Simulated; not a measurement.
# TlBi2 (P6/mmm): phonons and vibrational spectra, part 2 of 2

Wanted: phonon frequencies of TlBi2 (P6/mmm) and what follows from them.

DFT PBEsol, scalar-relativistic, plane waves, PAW; PAW set soft_1.

So far. Step 3 (Tight relaxation): The forces vanish by symmetry and the pressure is 0.000 GPa, within the tolerances set. The cell now holds 30.58 Å³/atom. Step 4 (Modes at Γ): Before it was imposed, the acoustic sum rule was missed by 3.8e-4 eV/Å². Small misses are needed for a sound result but don't prove that mesh and cutoff are converged. The lowest optical mode is real, 25.8 cm⁻¹. The relaxed cell has a = 5.610, c = 3.365 Å (conventional setting).

## (5) Phonons on a q mesh

Stability and thermal properties need the whole zone. Linear response on a 2×2×4 q mesh gives force constants as far as a supercell of that size would.

File input.yaml:

```yaml
crystal:
  lattice:
    - [5.6101827005, 0.0, 0.0]
    - [-2.8050913503, 4.8585607385, 0.0]
    - [0.0, 0.0, 3.3653677727]
  atoms:
    - { symbol: Tl, position: [0.0, 0.0, 0.0] }
    - { symbol: Bi, position: [0.6666666667, 0.3333333333, 0.5] }
    - { symbol: Bi, position: [0.3333333333, 0.6666666667, 0.5] }
kpoints:
  mp_grid: { grid: [12, 12, 16] }
hamiltonian:
  xc: pbesol
  pseudopotentials: { kind: paw, paw: { folder: soft_1 }, xc_functional: pbe }
scf:
  occupations: { method: methfessel_paxton, width: 0.2 }
output:
  eigenvalues: true
phonons:
  method: dfpt
  qmesh: [2, 2, 4]
  temperatures: { t_max: 1000, t_step: 50 }
  qpath:
    path:
      - [[0.0, 0.0, 0.0], [0.5, 0.0, 0.0], [0.33333333, 0.33333333, 0.0], [0.0, 0.0, 0.0], [0.0, 0.0, 0.5], [0.5, 0.0, 0.5], [0.33333333, 0.33333333, 0.5], [0.0, 0.0, 0.5]]
      - [[0.5, 0.0, 0.5], [0.5, 0.0, 0.0]]
      - [[0.33333333, 0.33333333, 0.5], [0.33333333, 0.33333333, 0.0]]
    npoints: 10
```

On the command line:

```bash
dft run input.yaml --threads 4 --pin off --max-ram 8192MiB --backend cpu --events-out ev --progress --plain --runs-dir out
```

Numbers of over 12 decimals in the logs are rounded to 6 here.

The log of the run:

```text
[...]
Crystal: 3 atoms, lattice volume = 91.731 Å³
Basis set: ecut = 420 eV, 1811 PW (Γ), exchange–correlation on 80×80×48 points (8 copies of the dense FFT grid, shifted against one another)
Bands: 26, of which v1, the nominal top of the filled ones, is band 22 counted from 1 (21 counted from 0)
Symmetry: 24 space group operations
k-points: 171 of 2304
[...]
SCF iter   1: F=—  HF=-35787.030801 eV  |F-HF|=—  |Δ(HF+E_count)|=         —  Δρ=1.81e-2  dr2=9.94e-1  ethr=3.10e-3  ⟨swp⟩=6.0  Hψ=19074  notcnv=0
[...]
SCF iter  10: F=-35786.691759 eV  HF=-35786.691759 eV  |F-HF|=7.28e-12  |Δ(HF+E_count)|=  4.37e-11  S|Δr|=    0.00e0  Δρ=7.32e-8  dr2=6.56e-12  ethr=1.00e-12  ⟨swp⟩=6.7  Hψ=19748  notcnv=0
SCF 1 converged in 10 iterations: F = -35786.691759 eV  dr2 = 6.56e-12
[...]
phonons: the bands overlap, so this run is a metal and interpolates without the dipole-dipole term. If the crystal is really an insulator or semiconductor, its LO-TO splitting is missing
NSCF: frozen V_eff on 171 k-points
[...]
DFPT response loops at q = (0, 0, 0) (fractional): preconditioner auto → Kerker (q_TF=auto, 2.405 Å⁻¹) (partly filled bands, converged f_vac=0.000); β = 1.00, the filter's whole step (`scf.mixing.beta` (0.50) is not read by the response loops under this deck's `scf.mixing.preconditioner`; to damp them name `kerker` or `kerker_dos`, under which they read `scf.mixing.beta`, and type it under 1.00, their step now; both keys bind the ground state too); Broyden in place of MSR1
[...]
SCF converged after 10 iterations
[...]
Free energy (F): -35786.691759 eV
[...]
Internal energy: -35786.689759 eV  (E = F + TS)
E sigma→0 (E₀):  -35786.691259 eV
Entropy (-TS):   -0.002000 eV (-0.667 meV/atom)
Fermi energy:    11.132149 eV
[...]
--- Band table (eV; the first three rows and the last of 171) ---
  k-point 0: bands = [... 18 lower, 7.8682, 7.8682, 9.1556, 9.1556, 13.2967, 16.7276, 17.6532, 18.0619]
  k-point 1: bands = [... 18 lower, 7.9100, 7.9100, 9.2201, 9.2201, 12.7514, 16.1844, 18.0199, 18.0199]
  k-point 2: bands = [... 18 lower, 8.0329, 8.0329, 9.4118, 9.4118, 11.6364, 14.9915, 17.8267, 17.8267]
  k-point 170: bands = [... 18 lower, 7.2458, 7.3548, 7.3548, 11.7371, 11.7371, 12.4512, 14.3981, 14.3981]
--- Phonons (Γ-DFPT): 4 representative perturbations + reference (Σ response iterations 11) ---
  ASR residual: 3.804e-4 → 0.000e0 eV/Å²; symmetrization residual: 1.976e-4 eV/Å²
  ASR residual per site (eV/Å²): 3.80e-4 2.16e-4 2.16e-4
  Γ frequencies (cm⁻¹): 0.00 0.00 0.00 25.80 34.92 52.42 52.42 75.80 75.80
--- Phonons (arbitrary-q DFPT): 6 irreducible q on the 2×2×4 mesh ---
  q = [0.0000, 0.0000, 0.0000] (star 1, of the zone-centre solve; hermiticity 1.55e-4, symmetrization 4.18e-10): -0.00 0.00 0.00 25.80 34.92 52.42 52.42 75.80 75.80
  q = [0.0000, 0.0000, 0.2500] (star 2, 4 solved perturbations in 1984 linear systems a pass and spin channel, the states on 688 of 2304 k-point pairs; hermiticity 1.32e-4, symmetrization 4.69e-9): 23.01 23.01 50.02 50.02 52.56 62.30 64.06 78.17 78.17
[...]
q = [0.0000, -0.5000, 0.0000] (star 3, 6 solved perturbations on 387 of 2304 k-point pairs; hermiticity 7.69e-5, symmetrization 4.56e-10): 22.96 24.39 24.58 28.72 34.95 40.04 59.64 71.67 73.74
[...]
sum rule: each row above includes the acoustic sum rule's correction from the zone centre's row sums; it moved no ω² by more than (0.71 cm⁻¹)²
  mesh force constants: q→R imaginary residual 7.14e-18; ASR residual 3.804e-4 → 0.000e0 eV/Å²; symmetrization residual 1.776e-15 eV/Å²
  interpolated dispersion: 93 rows × 9 modes
  density of states and harmonic sums: on the 14×14×20 q-mesh, interpolated from the force constants of a 2×2×4 supercell (no non-analytic term)
  largest difference from the sums on the solved wave vectors: F 4.31e-2 eV, S 5.92e-5 and C_V 1.61e-5 eV/K
  zero-point energy: 0.028491 eV/cell   skipped modes (ω ≤ 0): 3   left out of the sums: 8.50e-5 of the cell's modes: C_V's classical limit lies that fraction below 3 k_B per atom; for a crystal, a wire or a layer, F and S can be off by more, and a phonons.interpolated_qmesh denser along its periods is the remedy for the sampling
```

It took 11 min on 4 threads of Arm Neoverse V2, shared host; peak memory 3.8 GiB.

Numbers from this step:

```yaml
sum_rule_residual_before_enforcement: 3.80e-4 eV/Å²
lowest_frequency_on_the_path: 0 cm⁻¹
highest_frequency_on_the_path_or_at_a_solved_wavevector: 82.6 cm⁻¹
mean_frequency: 51.1 cm⁻¹
debye_temperature_second_moment: 101 K
logarithmic_mean_frequency: 47.7 cm⁻¹
lowest_mode_on_the_q_mesh_acoustic_modes_at_gamma_apart: 22.96 cm⁻¹
zero_point_energy_per_atom: 9.5 meV
heat_capacity_at_300_k: 24.80 J/(mol atoms K)
vibrational_entropy_at_300_k: 61.78 J/(mol atoms K)
```

Frequencies (cm⁻¹) solved at each irreducible wavevector; negative means imaginary. Frequencies by wavevector, by row:

| q in reciprocal lattice units | star | mode 1 | mode 2 | mode 3 | mode 4 | mode 5 | mode 6 | mode 7 | mode 8 | mode 9 |
| --- | --- | --- | --- | --- | --- | --- | --- | --- | --- | --- |
| 0 0 0 | 1 | 0 | 0 | 0 | 25.8 | 34.9 | 52.4 | 52.4 | 75.8 | 75.8 |
| 0 0 0.25 | 2 | 23 | 23 | 50 | 50 | 52.6 | 62.3 | 64.1 | 78.2 | 78.2 |
| 0 0 -0.5 | 1 | 39.8 | 39.8 | 43.3 | 43.3 | 44.2 | 50.6 | 69.8 | 78 | 78 |
| 0 -0.5 0 | 3 | 23 | 24.4 | 24.6 | 28.7 | 35 | 40 | 59.6 | 71.7 | 73.7 |
| 0 -0.5 0.25 | 6 | 29.3 | 30.4 | 39.9 | 48.9 | 51.5 | 63.3 | 72.7 | 73.7 | 79.2 |
| 0 -0.5 -0.5 | 3 | 29.6 | 34.4 | 34.7 | 39 | 53.9 | 58.2 | 62.4 | 76.8 | 78.9 |

Interpolated from a 2×2×4 q mesh. Phonon branches along the path, in cm⁻¹:

| point | branch 1 | branch 2 | branch 3 | branch 4 | branch 5 | branch 6 | branch 7 | branch 8 | branch 9 |
| --- | --- | --- | --- | --- | --- | --- | --- | --- | --- |
| Γ | 0 | 0 | 0 | 26 | 35 | 52 | 52 | 76 | 76 |
| halfway | 14 | 21 | 29 | 35 | 40 | 42 | 44 | 74 | 75 |
| M | 23 | 24 | 25 | 29 | 35 | 40 | 60 | 72 | 74 |
| halfway | 23 | 25 | 29 | 29 | 34 | 38 | 60 | 68 | 77 |
| K | 22 | 28 | 31 | 31 | 34 | 34 | 64 | 64 | 78 |
| halfway | 16 | 23 | 29 | 34 | 40 | 41 | 46 | 73 | 76 |
| Γ | 0 | 0 | 0 | 26 | 35 | 52 | 52 | 76 | 76 |
| halfway | 23 | 23 | 50 | 50 | 53 | 62 | 64 | 78 | 78 |
| A | 40 | 40 | 43 | 43 | 44 | 51 | 70 | 78 | 78 |
| halfway | 33 | 39 | 39 | 43 | 44 | 53 | 70 | 77 | 78 |
| L | 30 | 34 | 35 | 39 | 54 | 58 | 62 | 77 | 79 |
| halfway | 29 | 31 | 39 | 44 | 56 | 56 | 61 | 71 | 82 |
| H | 29 | 29 | 43 | 51 | 51 | 61 | 61 | 61 | 83 |
| halfway | 32 | 37 | 40 | 44 | 45 | 53 | 70 | 74 | 80 |
| A | 40 | 40 | 43 | 43 | 44 | 51 | 70 | 78 | 78 |
| jump to L | 30 | 34 | 35 | 39 | 54 | 58 | 62 | 77 | 79 |
| halfway | 29 | 30 | 40 | 49 | 51 | 63 | 73 | 74 | 79 |
| M | 23 | 24 | 25 | 29 | 35 | 40 | 60 | 72 | 74 |
| jump to H | 29 | 29 | 43 | 51 | 51 | 61 | 61 | 61 | 83 |
| halfway | 30 | 35 | 35 | 50 | 57 | 57 | 72 | 72 | 82 |
| K | 22 | 28 | 31 | 31 | 34 | 34 | 64 | 64 | 78 |

The phonon branches as a text plot (rows in cm⁻¹):

```
     81 |                              *******    ***    *******
     77 |*      ****** ****************       ****   **         *
     74 | ******     ***               *    **    *******
     71 |     **    *           *****   *   *****    *  *   **
     67 |       * **           *     *     *      *   *    *  *
     64 |        *          ***       *  **      *  *    **    **
     60 |     ******          *        ***         * * ****
     57 |    *               ***     **** *      **        ***
     53 |*              *****  *   ** ** *****   * *  *  **
     50 | *         *  *   ***  ***  *   **   ***   **      * *
     46 |  **        **       ** ** *   *  *****  *   **
     43 |   *             *     ****   * *** ****    *   *   * *
     40 |    ****   **    **    ******* *   ************* *   *
     36 |******* *********     *  * ****    ****        *  **   *
     33 |  *    *****         *    ** **     *   ***   *  *  ****
     29 |  ************  **          ********    *  **  **  *   *
     26 |**  *******  ***    *                       ****    **
     22 |   **********      *                           *      **
     19 |  *        *  *
     15 | * *        **  * *
     12 |  *           *
      9 |**           *   *
      5 |*             * *
      2 |*              *
         Γ    M   K     Γ       A     L  H     A|L     M|H      K
```

Tetrahedra on a 14×14×20 mesh, mean over bins of 1 cm-1. Interpolated from a 2×2×4 q mesh. Table of phonon density of states by wavenumber; read off at these points:

| wavenumber (cm⁻¹) | phonon density of states (1/cm⁻¹/cell) |
| --- | --- |
| 0.5 | 1.0e-5 |
| 2.5 | 1.6e-4 |
| 4.5 | 5.5e-4 |
| 7.5 | 0.00169 |
| 9.5 | 0.00282 |
| 11.5 | 0.0044 |
| 13.5 | 0.00689 |
| 16.5 | 0.0123 |
| 18.5 | 0.0171 |
| 20.5 | 0.0231 |
| 22.5 | 0.0503 |
| 24.5 | 0.100 |
| 27.5 | 0.0887 |
| 29.5 | 0.134 |
| 31.5 | 0.209 |
| 33.5 | 0.284 |
| 35.5 | 0.241 |
| 38.5 | 0.230 |
| 39.5 | 0.257 |
| 40.5 | 0.178 |
| 42.5 | 0.144 |
| 43.5 | 0.199 |
| 44.5 | 0.173 |
| 47.5 | 0.133 |
| 49.5 | 0.122 |
| 51.5 | 0.117 |
| 53.5 | 0.121 |
| 55.5 | 0.115 |
| 58.5 | 0.124 |
| 60.5 | 0.115 |
| 62.5 | 0.150 |
| 64.5 | 0.0736 |
| 66.5 | 0.107 |
| 69.5 | 0.120 |
| 71.5 | 0.116 |
| 73.5 | 0.128 |
| 75.5 | 0.235 |
| 78.5 | 0.191 |
| 79.5 | 0.226 |
| 80.5 | 0.171 |
| 82.5 | 0.0180 |

Phonopy on the run's constants, 11x11x17 mesh, Gaussian sigma 2.0 cm-1. Interpolated from a 2×2×4 q mesh. Partial phonon density of states against wavenumber; read off at these points; values in 1/cm⁻¹/cell:

| wavenumber (cm⁻¹) | Bi | Tl |
| --- | --- | --- |
| -5.00 | 1.0e-5 | 5.7e-6 |
| -2.50 | 9.0e-5 | 4.7e-5 |
| 0.00 | 2.1e-4 | 1.0e-4 |
| 2.50 | 3.0e-4 | 1.5e-4 |
| 5.00 | 7.6e-4 | 3.9e-4 |
| 7.50 | 0.00140 | 7.2e-4 |
| 10.00 | 0.00236 | 0.00125 |
| 12.50 | 0.00359 | 0.00199 |
| 15.00 | 0.00633 | 0.00355 |
| 17.50 | 0.0100 | 0.00594 |
| 20.00 | 0.0191 | 0.00932 |
| 22.50 | 0.0432 | 0.0148 |
| 25.00 | 0.0623 | 0.0230 |
| 27.50 | 0.0680 | 0.0399 |
| 30.00 | 0.0815 | 0.0760 |
| 32.50 | 0.101 | 0.125 |
| 34.20 | 0.108 | 0.140 |
| 35.00 | 0.107 | 0.139 |
| 37.50 | 0.0860 | 0.133 |
| 40.00 | 0.0729 | 0.122 |
| 42.50 | 0.0862 | 0.0783 |
| 45.00 | 0.104 | 0.0521 |
| 45.40 | 0.105 | 0.0501 |
| 47.50 | 0.102 | 0.0450 |
| 50.00 | 0.0881 | 0.0361 |
| 52.50 | 0.0770 | 0.0311 |
| 55.00 | 0.0880 | 0.0279 |
| 57.50 | 0.0982 | 0.0309 |
| 60.00 | 0.0949 | 0.0303 |
| 62.50 | 0.0889 | 0.0221 |
| 65.00 | 0.0729 | 0.0243 |
| 67.50 | 0.0755 | 0.0304 |
| 70.00 | 0.0889 | 0.0278 |
| 72.50 | 0.114 | 0.0196 |
| 75.00 | 0.160 | 0.0161 |
| 77.10 | 0.183 | 0.0125 |
| 77.50 | 0.183 | 0.0119 |
| 80.00 | 0.144 | 0.0106 |
| 82.50 | 0.0597 | 0.00737 |
| 85.00 | 0.00873 | 0.00161 |
| 87.50 | 4.6e-4 | 1.0e-4 |
| 90.00 | 4.3e-6 | 0 |

Harmonic thermodynamic functions per atom, from the density of states. Interpolated from a 2×2×4 q mesh. Thermodynamic functions, by row:

| T (K) | F_vib (meV/atom) | S (J/mol-atom/K) | C_V (J/mol-atom/K) |
| --- | --- | --- | --- |
| 0 | 9.5 | 0 | 0 |
| 50 | 5.37 | 19.35 | 20.65 |
| 100 | -9.06 | 34.93 | 23.73 |
| 200 | -54.93 | 51.76 | 24.63 |
| 300 | -114.1 | 61.78 | 24.8 |
| 400 | -182 | 68.93 | 24.86 |
| 500 | -256.4 | 74.48 | 24.89 |
| 600 | -336.1 | 79.02 | 24.91 |
| 700 | -420 | 82.86 | 24.92 |
| 800 | -507.6 | 86.19 | 24.92 |
| 900 | -598.5 | 89.12 | 24.93 |
| 1000 | -692.3 | 91.75 | 24.93 |

Harmonic mean-square displacement, third of the trace. Interpolated from a 2×2×4 q mesh. Mean square displacements, by row:

| T (K) | Tl1 U_eq (Å²) | Bi2 U_eq (Å²) | Bi3 U_eq (Å²) |
| --- | --- | --- | --- |
| 0 | 0.00211 | 0.00171 | 0.00171 |
| 100 | 0.00866 | 0.00641 | 0.00641 |
| 300 | 0.02545 | 0.01873 | 0.01873 |
| 600 | 0.0508 | 0.03736 | 0.03736 |

Symmetry leaves 6 wavevectors to solve. The lowest mode among them, the acoustic zeros apart, lies at q = (0, -0.5, 0) and is real, 23.0 cm⁻¹.

## (6) Results

```
space group after relaxation (within 0.01 Å)            : P6/mmm
volume per atom                                         : 30.6 Å³
electronic character                                    : no gap on this mesh
highest optical mode at the zone centre (no LO-TO term) : 75.8 cm⁻¹
lowest optical zone-centre mode                         : 25.8 cm⁻¹
lowest mode on the q mesh (acoustic modes at Γ apart)   : 23.0 cm⁻¹
highest frequency on the path or at a solved wavevector : 82.6 cm⁻¹
zero-point energy per atom                              : 9.5 meV
heat capacity at 300 K                                  : 24.8 J/(mol atoms K)
vibrational entropy at 300 K                            : 61.8 J/(mol atoms K)
Debye temperature (second moment)                       : 101 K
imaginary modes on the 2×2×4 q mesh                     : none
```

What this shows: The structure is a minimum as far as tested: no mode is imaginary at the 6 irreducible wavevectors of the 2×2×4 mesh, and the softest away from the acoustic zeros lies at 23 cm⁻¹. The optical modes at Γ span 26 to 76 cm⁻¹. The highest mode in this list at Γ, 75.8 cm⁻¹, is mostly motion of Bi (100 % of the kinetic energy). With no gap, or one that is small against the smearing, the frequencies hang on the k mesh and the smearing, most of all near Kohn anomalies. The phonon runs are without spin polarisation, although the cell has an odd electron count. Spin-orbit coupling is left out, which can matter for the heavy elements here. The PAW files were made for PBE and serve the other functionals too. These are harmonic frequencies at zero temperature: anharmonic shifts, linewidths and thermal expansion are left out.

[Logs are printed without paths, hosts, clocks, repeated set-up lines and the standing remarks that a program may print on its own settings, such as how far it seeks lower states.]

[Hosts, paths, dates, database ids (printed as entryN), source tags and the programs' standing remarks are cut or masked in the printed files.]
